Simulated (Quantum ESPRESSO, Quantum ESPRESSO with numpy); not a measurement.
# ZnSe (Stilleite) under biaxial strain, [111] free, part 3 of 3

How do the gap, the valleys and the masses of ZnSe (Stilleite) change in a film strained to its substrate, grown along [111]? The cell was relaxed beforehand at this level; its volume lies 3.5 % over that of the starting entry.

Quantum ESPRESSO 7.5; DFT PBE, spin-orbit coupling, plane waves, PseudoDojo fully relativistic norm-conserving pseudopotentials, table fr-pbe-0.4-standard.

So far, gap (eV): step 4 (band edges, strain +0 %) 1.03; step 8 (strain 0.005) 0.987; step 10 (strain -0.01) 1.05; step 12 (strain 0.01) 0.944; step 14 (strain -0.02) 1.05.

## (16) Band edges, strain +2 %

Contents of bands.in:

```
&control
  verbosity = 'high'
   calculation = 'bands'
   prefix = 'x'
   outdir = './tmp'
   pseudo_dir = './pseudo'
/
&system
  nbnd = 52
   ibrav = 0
   nat = 2
   ntyp = 2
   ecutwfc = 86.0
   occupations = 'smearing'
   smearing = 'gaussian'
   degauss = 0.001
   noncolin = .true.
   lspinorb = .true.
/
&electrons
  diago_full_acc = .true.
  diago_thr_init = 1.0d-9
   conv_thr = 1.0d-10
   mixing_beta = 0.7
   electron_maxstep = 100
/
ATOMIC_SPECIES
 Zn     65.3800  Zn.upf
 Se     78.9710  Se.upf
CELL_PARAMETERS angstrom
    -0.061041754    2.862389472    2.862389472
     2.862389472   -0.061041754    2.862389472
     2.862389472    2.862389472   -0.061041754
ATOMIC_POSITIONS crystal
 Zn     0.001618423   0.001618423   0.001618423
 Se     0.748381577   0.748381577   0.748381577
K_POINTS crystal
 106
   0.000000000  0.000000000  0.000000000 1
  -0.000077721  0.003644507  0.003644507 1
   0.003644507 -0.000077721  0.003644507 1
   0.003644507  0.003644507 -0.000077721 1
   0.002522099  0.002522099  0.005154112 1
  -0.002632013  0.002632013  0.000000000 1
   0.002522099  0.005154112  0.002522099 1
  -0.002632013  0.000000000  0.002632013 1
      [... 98 more points cut here ...]
```

Started as:

```bash
$ OMP_NUM_THREADS=1 mpirun -n 4 pw.x -nk 4 -in bands.in > bands.out
```

What it wrote:

```text
[banner, memory and clock lines left out]
Program PWSCF v.7.5

     Atomic positions and unit cell read from directory:
     ./tmp/x.save/

     Message from routine setup:
     using ibrav=0 with symmetry is DISCOURAGED, use correct ibrav instead

     G-vector sticks info

     bravais-lattice index     =            0
     lattice parameter (alat)  =       7.6505  a.u.
     unit-cell volume          =     326.6521 (a.u.)^3
     number of atoms/cell      =            2
     number of atomic types    =            2
     number of electrons       =        36.00
[...]
18.8407  18.8408  20.3559  20.3560

          k =-0.0000-0.0000 0.0052 (  4417 PWs)   bands (ev):

  -117.6029-117.6029 -73.8373 -73.8373 -70.7727 -70.7727 -70.7723 -70.7723
[...]
18.8407  18.8408  20.3559  20.3560

     [... levels at further points cut ...]
          k = 0.0112-0.0112-0.0112 (  4409 PWs)   bands (ev):

  -117.6029-117.6029 -73.8373 -73.8373 -70.7727 -70.7727 -70.7723 -70.7723
[...]
7.5265   7.5305   7.6450   7.6606   8.5572   8.5642  13.1316  13.1339
    13.2361  13.2363  13.5755  13.5776  17.2087  17.2089  18.8133  18.8146
    18.8184  18.8196  20.3503  20.3503

     XML data file, pseudopotentials, collected wavefunctions
```

Elapsed: 2.2 min, on 4 MPI ranks of Arm Neoverse V1, shared host; peak memory 0.14 GiB; 8.6 min of CPU time.

Principal masses from central differences at 0.008 and 0.03 1/Å; none where several bands meet, where no mass tensor could be fitted or where the gap at the point is too small for a parabola; 0.04 and 0.08 1/Å away from Γ, extrapolated to zero step, since the plane-wave count jumps with k; none for the valence maximum, since another band lies close below it and the curvature changes within a few kT or between the two step lengths. Band extrema:

```
      band  point  k1  k2  k3  valleys in the zone  degeneracy  E - E_VBM (eV)  direct gap there (eV)  m1 (m_e)  m2 (m_e)  m3 (m_e)  DOS mass of one valley (m_e)  conductivity mass (m_e)  non-parabolicity (1/eV)
conduction      Γ   0   0   0                    1           2          0.8592                 0.8592    0.0817    0.0817    0.0827                         0.082                    0.082                        1
   valence      Γ   0   0   0                    1           2               0                 0.8592         -         -         -                             -                        -                        -
```

The gap is 0.859 eV, -170 meV against the first member of the series.

## (17) Cell, strain -3 %

The cell differs from the one that the last finished run ended in (a 4.048 → 4.067 Å, b 4.048 → 4.067 Å, c 4.048 → 4.067 Å, α 61.4 → 57.8°, β 61.4 → 57.8°, γ 61.4 → 57.8°).

Contents of relax.in:

```
&control
   calculation = 'relax'
   prefix = 'x'
   outdir = './tmp'
   pseudo_dir = './pseudo'
   tprnfor = .true.
   tstress = .true.
   forc_conv_thr = 1.5d-04
   etot_conv_thr = 1.0d-06
   nstep = 40
/
&system
   ibrav = 0
   nat = 2
   ntyp = 2
   ecutwfc = 86.0
   occupations = 'smearing'
   smearing = 'gaussian'
   degauss = 0.001
   noncolin = .true.
   lspinorb = .true.
/
&electrons
   conv_thr = 1.0d-10
   mixing_beta = 0.7
   electron_maxstep = 100
/
&ions
/
ATOMIC_SPECIES
 Zn     65.3800  Zn.upf
 Se     78.9710  Se.upf
CELL_PARAMETERS angstrom
     0.095035191    2.875160965    2.875160965
     2.875160965    0.095035191    2.875160965
     2.875160965    2.875160965    0.095035191
ATOMIC_POSITIONS crystal
 Zn     0.000000000   0.000000000   0.000000000
 Se     0.750000000   0.750000000   0.750000000
K_POINTS automatic
 6 6 6 0 0 0
```

Started as:

```bash
$ OMP_NUM_THREADS=1 mpirun -n 4 pw.x -nk 4 -in relax.in > relax.out
```

What it wrote:

```text
[banner, memory and clock lines left out]
Program PWSCF v.7.5

     Message from routine setup:
     using ibrav=0 with symmetry is DISCOURAGED, use correct ibrav instead

     G-vector sticks info

     bravais-lattice index     =            0
     lattice parameter (alat)  =       7.6859  a.u.
     unit-cell volume          =     304.8853 (a.u.)^3
     number of atoms/cell      =            2
     number of atomic types    =            2
[...]
bfgs converged in   6 scf cycles and   5 bfgs steps
     (criteria: energy <  1.0E-06 Ry, force <  1.5E-04 Ry/Bohr)

     End of BFGS Geometry Optimization

     Final energy             =    -660.5638020466 Ry

     File ./tmp/x.bfgs deleted, as requested
Begin final coordinates

ATOMIC_POSITIONS (crystal)
Zn              -0.0028725032       -0.0028725032       -0.0028725032
Se               0.7528725032        0.7528725032        0.7528725032
End final coordinates

     XML data file, charge density, pseudopotentials, collected wavefunctions
[key lines of the parts left out:]
!    total energy              =    -660.56380205 Ry
the Fermi energy is     9.1777 ev
convergence has been achieved in   5 iterations
```

Run time: 4.6 min. Hardware: 4 MPI ranks; peak memory 0.18 GiB; 18 min of CPU time.

With a free strain of +1.97 %, built into this cell, the stress on the free axis is gone.

## (18) Band edges, strain -3 %

Contents of bands.in:

```
&control
  verbosity = 'high'
   calculation = 'bands'
   prefix = 'x'
   outdir = './tmp'
   pseudo_dir = './pseudo'
/
&system
  nbnd = 52
   ibrav = 0
   nat = 2
   ntyp = 2
   ecutwfc = 86.0
   occupations = 'smearing'
   smearing = 'gaussian'
   degauss = 0.001
   noncolin = .true.
   lspinorb = .true.
/
&electrons
  diago_full_acc = .true.
  diago_thr_init = 1.0d-9
   conv_thr = 1.0d-10
   mixing_beta = 0.7
   electron_maxstep = 100
/
ATOMIC_SPECIES
 Zn     65.3800  Zn.upf
 Se     78.9710  Se.upf
CELL_PARAMETERS angstrom
     0.095035191    2.875160965    2.875160965
     2.875160965    0.095035191    2.875160965
     2.875160965    2.875160965    0.095035191
ATOMIC_POSITIONS crystal
 Zn    -0.002872503  -0.002872503  -0.002872503
 Se     0.752872503   0.752872503   0.752872503
K_POINTS crystal
 106
   0.000000000  0.000000000  0.000000000 1
   0.000121003  0.003660769  0.003660769 1
   0.003660769  0.000121003  0.003660769 1
   0.003660769  0.003660769  0.000121003 1
   0.002674116  0.002674116  0.005177109 1
  -0.002502993  0.002502993  0.000000000 1
   0.002674116  0.005177109  0.002674116 1
  -0.002502993  0.000000000  0.002502993 1
      [... 98 more points cut here ...]
```

Started as:

```bash
$ OMP_NUM_THREADS=1 mpirun -n 4 pw.x -nk 4 -in bands.in > bands.out
```

What it wrote:

```text
[banner, memory and clock lines left out]
Program PWSCF v.7.5

     Atomic positions and unit cell read from directory:
     ./tmp/x.save/

     Message from routine setup:
     using ibrav=0 with symmetry is DISCOURAGED, use correct ibrav instead

     G-vector sticks info

     bravais-lattice index     =            0
     lattice parameter (alat)  =       7.6859  a.u.
     unit-cell volume          =     304.8853 (a.u.)^3
     number of atoms/cell      =            2
     number of atomic types    =            2
     number of electrons       =        36.00
[...]
20.0216  20.0217  21.5026  21.5028

          k = 0.0000 0.0000 0.0052 (  4101 PWs)   bands (ev):

  -116.7203-116.7203 -72.9585 -72.9585 -69.8943 -69.8943 -69.8932 -69.8932
[...]
20.0216  20.0217  21.5026  21.5028

     [... levels at further points cut ...]
          k = 0.0112-0.0112-0.0112 (  4101 PWs)   bands (ev):

  -116.7203-116.7203 -72.9585 -72.9585 -69.8943 -69.8943 -69.8932 -69.8932
[...]
8.5534   8.5807   8.7227   8.7242   9.8127   9.8182  13.9844  13.9882
    14.4853  14.4879  14.5777  14.5779  18.5188  18.5193  19.9900  19.9910
    19.9968  19.9981  21.5322  21.5335

     XML data file, pseudopotentials, collected wavefunctions
```

It took 1.9 min on 4 MPI ranks; peak memory 0.14 GiB.

Principal masses from central differences at 0.008 and 0.03 1/Å; none where several bands meet, where no mass tensor could be fitted or where the gap at the point is too small for a parabola; 0.04 and 0.08 1/Å away from Γ, extrapolated to zero step, since the plane-wave count jumps with k. Band extrema:

```
      band  point  k1  k2  k3  valleys in the zone  degeneracy  E - E_VBM (eV)  direct gap there (eV)  m1 (m_e)  m2 (m_e)  m3 (m_e)  DOS mass of one valley (m_e)  conductivity mass (m_e)  non-parabolicity (1/eV)
conduction      Γ   0   0   0                    1           2           1.039                  1.039    0.0886    0.0978    0.0978                        0.0946                   0.0945                     0.85
   valence      Γ   0   0   0                    1           2               0                  1.039     0.145     0.145      1.36                         0.307                    0.207                        -
```

The gap is 1.039 eV, +9 meV against the first member of the series.

## (19) Cell, strain +3 %

The cell differs from the one that the last finished run ended in (a 4.067 → 4.048 Å, b 4.067 → 4.048 Å, c 4.067 → 4.048 Å, α 57.8 → 62.1°, β 57.8 → 62.1°, γ 57.8 → 62.1°).

Changes to relax.in since step 17:

```diff
@@ -33,5 +33,5 @@
 CELL_PARAMETERS angstrom
-     0.095035191    2.875160965    2.875160965
-     2.875160965    0.095035191    2.875160965
-     2.875160965    2.875160965    0.095035191
+    -0.090599125    2.861493191    2.861493191
+     2.861493191   -0.090599125    2.861493191
+     2.861493191    2.861493191   -0.090599125
 ATOMIC_POSITIONS crystal
```

Started as:

```bash
$ OMP_NUM_THREADS=1 mpirun -n 4 pw.x -nk 4 -in relax.in > relax.out
```

What it wrote:

```text
[banner, memory and clock lines left out]
Program PWSCF v.7.5

     Message from routine setup:
     using ibrav=0 with symmetry is DISCOURAGED, use correct ibrav instead

     G-vector sticks info

     bravais-lattice index     =            0
     lattice parameter (alat)  =       7.6492  a.u.
     unit-cell volume          =     331.2447 (a.u.)^3
     number of atoms/cell      =            2
     number of atomic types    =            2
[...]
bfgs converged in   6 scf cycles and   5 bfgs steps
     (criteria: energy <  1.0E-06 Ry, force <  1.5E-04 Ry/Bohr)

     End of BFGS Geometry Optimization

     Final energy             =    -660.5641404242 Ry

     File ./tmp/x.bfgs deleted, as requested
Begin final coordinates

ATOMIC_POSITIONS (crystal)
Zn               0.0023248898        0.0023248898        0.0023248898
Se               0.7476751102        0.7476751102        0.7476751102
End final coordinates

     XML data file, charge density, pseudopotentials, collected wavefunctions
[key lines of the parts left out:]
!    total energy              =    -660.56414042 Ry
the Fermi energy is     8.0310 ev
convergence has been achieved in   5 iterations
```

Run time: 4.6 min. Hardware: 4 MPI ranks; peak memory 0.19 GiB.

With a free strain of -1.74 %, built into this cell, the stress on the free axis is gone.

## (20) Band edges, strain +3 %

Contents of bands.in:

```
&control
  verbosity = 'high'
   calculation = 'bands'
   prefix = 'x'
   outdir = './tmp'
   pseudo_dir = './pseudo'
/
&system
  nbnd = 52
   ibrav = 0
   nat = 2
   ntyp = 2
   ecutwfc = 86.0
   occupations = 'smearing'
   smearing = 'gaussian'
   degauss = 0.001
   noncolin = .true.
   lspinorb = .true.
/
&electrons
  diago_full_acc = .true.
  diago_thr_init = 1.0d-9
   conv_thr = 1.0d-10
   mixing_beta = 0.7
   electron_maxstep = 100
/
ATOMIC_SPECIES
 Zn     65.3800  Zn.upf
 Se     78.9710  Se.upf
CELL_PARAMETERS angstrom
    -0.090599125    2.861493191    2.861493191
     2.861493191   -0.090599125    2.861493191
     2.861493191    2.861493191   -0.090599125
ATOMIC_POSITIONS crystal
 Zn     0.002324890   0.002324890   0.002324890
 Se     0.747675110   0.747675110   0.747675110
K_POINTS crystal
 106
   0.000000000  0.000000000  0.000000000 1
  -0.000115354  0.003643366  0.003643366 1
   0.003643366 -0.000115354  0.003643366 1
   0.003643366  0.003643366 -0.000115354 1
   0.002494681  0.002494681  0.005152498 1
  -0.002657817  0.002657817  0.000000000 1
   0.002494681  0.005152498  0.002494681 1
  -0.002657817  0.000000000  0.002657817 1
      [... 98 more points cut here ...]
```

Started as:

```bash
$ OMP_NUM_THREADS=1 mpirun -n 4 pw.x -nk 4 -in bands.in > bands.out
```

What it wrote:

```text
[banner, memory and clock lines left out]
Program PWSCF v.7.5

     Atomic positions and unit cell read from directory:
     ./tmp/x.save/

     Message from routine setup:
     using ibrav=0 with symmetry is DISCOURAGED, use correct ibrav instead

     G-vector sticks info

     bravais-lattice index     =            0
     lattice parameter (alat)  =       7.6492  a.u.
     unit-cell volume          =     331.2447 (a.u.)^3
     number of atoms/cell      =            2
     number of atomic types    =            2
     number of electrons       =        36.00
[...]
18.6191  18.6193  20.1083  20.1083

          k = 0.0000 0.0000 0.0052 (  4483 PWs)   bands (ev):

  -117.7775-117.7775 -74.0112 -74.0112 -70.9466 -70.9466 -70.9460 -70.9460
[...]
18.6191  18.6193  20.1083  20.1083

     [... levels at further points cut ...]
          k = 0.0112-0.0112-0.0112 (  4478 PWs)   bands (ev):

  -117.7775-117.7775 -74.0112 -74.0112 -70.9466 -70.9466 -70.9460 -70.9460
[...]
7.3079   7.3129   7.4625   7.4879   8.3006   8.3124  12.8890  12.8914
    12.9892  12.9894  13.5093  13.5114  16.9681  16.9683  18.5912  18.5925
    18.5988  18.5999  20.1033  20.1036

     XML data file, pseudopotentials, collected wavefunctions
```

The job ended after 2.2 min (4 MPI ranks; peak memory 0.14 GiB).

Principal masses from central differences at 0.008 and 0.03 1/Å; none where several bands meet, where no mass tensor could be fitted or where the gap at the point is too small for a parabola; 0.04 and 0.08 1/Å away from Γ, extrapolated to zero step, since the plane-wave count jumps with k; none for the valence maximum, since another band lies close below it and the curvature changes within a few kT or between the two step lengths. Band extrema:

```
      band  point  k1  k2  k3  valleys in the zone  degeneracy  E - E_VBM (eV)  direct gap there (eV)  m1 (m_e)  m2 (m_e)  m3 (m_e)  DOS mass of one valley (m_e)  conductivity mass (m_e)  non-parabolicity (1/eV)
conduction      Γ   0   0   0                    1           2           0.783                  0.783    0.0798    0.0798    0.0801                        0.0799                   0.0799                      1.1
   valence      Γ   0   0   0                    1           2               0                  0.783         -         -         -                             -                        -                        -
```

The gap is 0.783 eV, -247 meV against the first member of the series.

## (21) The series

This step: DFT PBE, spin-orbit coupling, plane waves, PseudoDojo fully relativistic norm-conserving pseudopotentials, table fr-pbe-0.4-standard (Quantum ESPRESSO with numpy post-processing).

In-plane strain imposed, axis 111 free. Series, by row:

```
imposed strain  strain of the first free axis  strain of the second free axis  pressure (GPa)  volume (Å³/atom)  gap (eV)  VBM  CBM  electron conductivity mass (m_e)  hole conductivity mass (m_e)  next valence level below the top (eV)
         -0.03                        0.01974                               -            2.64             22.59     1.039    Γ    Γ                            0.0945                         0.207                                 0.1583
         -0.02                        0.01293                               -            1.71              22.9     1.052    Γ    Γ                            0.0927                         0.205                                 0.1147
         -0.01                        0.00632                               -            0.83             23.22     1.048    Γ    Γ                            0.0903                             -                                   0.06
        -0.005                        0.00317                               -            0.41             23.38      1.04    Γ    Γ                            0.0889                             -                                 0.0303
             0                              0                               -            0.01             23.54      1.03    Γ    Γ                            0.0875                         0.762                                      -
         0.005                       -0.00302                               -           -0.38             23.71    0.9869    Γ    Γ                            0.0861                             -                                 0.0294
          0.01                       -0.00607                               -           -0.75             23.87    0.9438    Γ    Γ                            0.0847                             -                                 0.0577
          0.02                       -0.01195                               -           -1.46              24.2    0.8592    Γ    Γ                             0.082                             -                                 0.1081
          0.03                       -0.01742                               -           -2.11             24.54     0.783    Γ    Γ                            0.0799                             -                                 0.1464
```

## (22) Results

```json
{
  "strain -3 %": "gap 1.039 eV, electron conductivity mass 0.0945 mₑ",
  "strain -2 %": "gap 1.052 eV, electron conductivity mass 0.0927 mₑ",
  "strain -1 %": "gap 1.048 eV, electron conductivity mass 0.0903 mₑ",
  "strain -0.5 %": "gap 1.040 eV, electron conductivity mass 0.0889 mₑ",
  "strain +0 %": "gap 1.030 eV, electron conductivity mass 0.0875 mₑ",
  "strain +0.5 %": "gap 0.987 eV, electron conductivity mass 0.0861 mₑ",
  "strain +1 %": "gap 0.944 eV, electron conductivity mass 0.0847 mₑ",
  "strain +2 %": "gap 0.859 eV, electron conductivity mass 0.082 mₑ",
  "strain +3 %": "gap 0.783 eV, electron conductivity mass 0.0799 mₑ"
}
```

**Reading.** Under compression the gap does not follow a straight line: it runs through 1.030, 1.040, 1.048, 1.052 and 1.039 eV. Under tension the gap changes by -83 meV for each per cent of tension (line through 5 points, worst residual 4 meV). At small strain the free axis responds with -0.62 times the imposed strain. The strain splits the valence top: the next level lies 60 meV below it at -1 % and 58 meV below it at +1 %. The structure type is kept, and no dislocations or phase changes relieve the strain. Valleys keep the names that they have in the unstrained crystal. Masses in the series are curvatures where the edge is a single band and thermal averages where it is degenerate or crowded, so they are not all alike in kind. Semilocal functionals usually give gaps that are too small, and light masses that are too light along with them.

[Launcher and loader lines and one remark on files are left out of these logs.]

[Logs are printed without paths, hosts, clocks, repeated set-up lines and the standing remarks that a program may print on its own settings, such as how far it seeks lower states.]

[Hosts, paths, dates, database ids (printed as entryN), source tags and the programs' standing remarks are cut or masked in the printed files.]
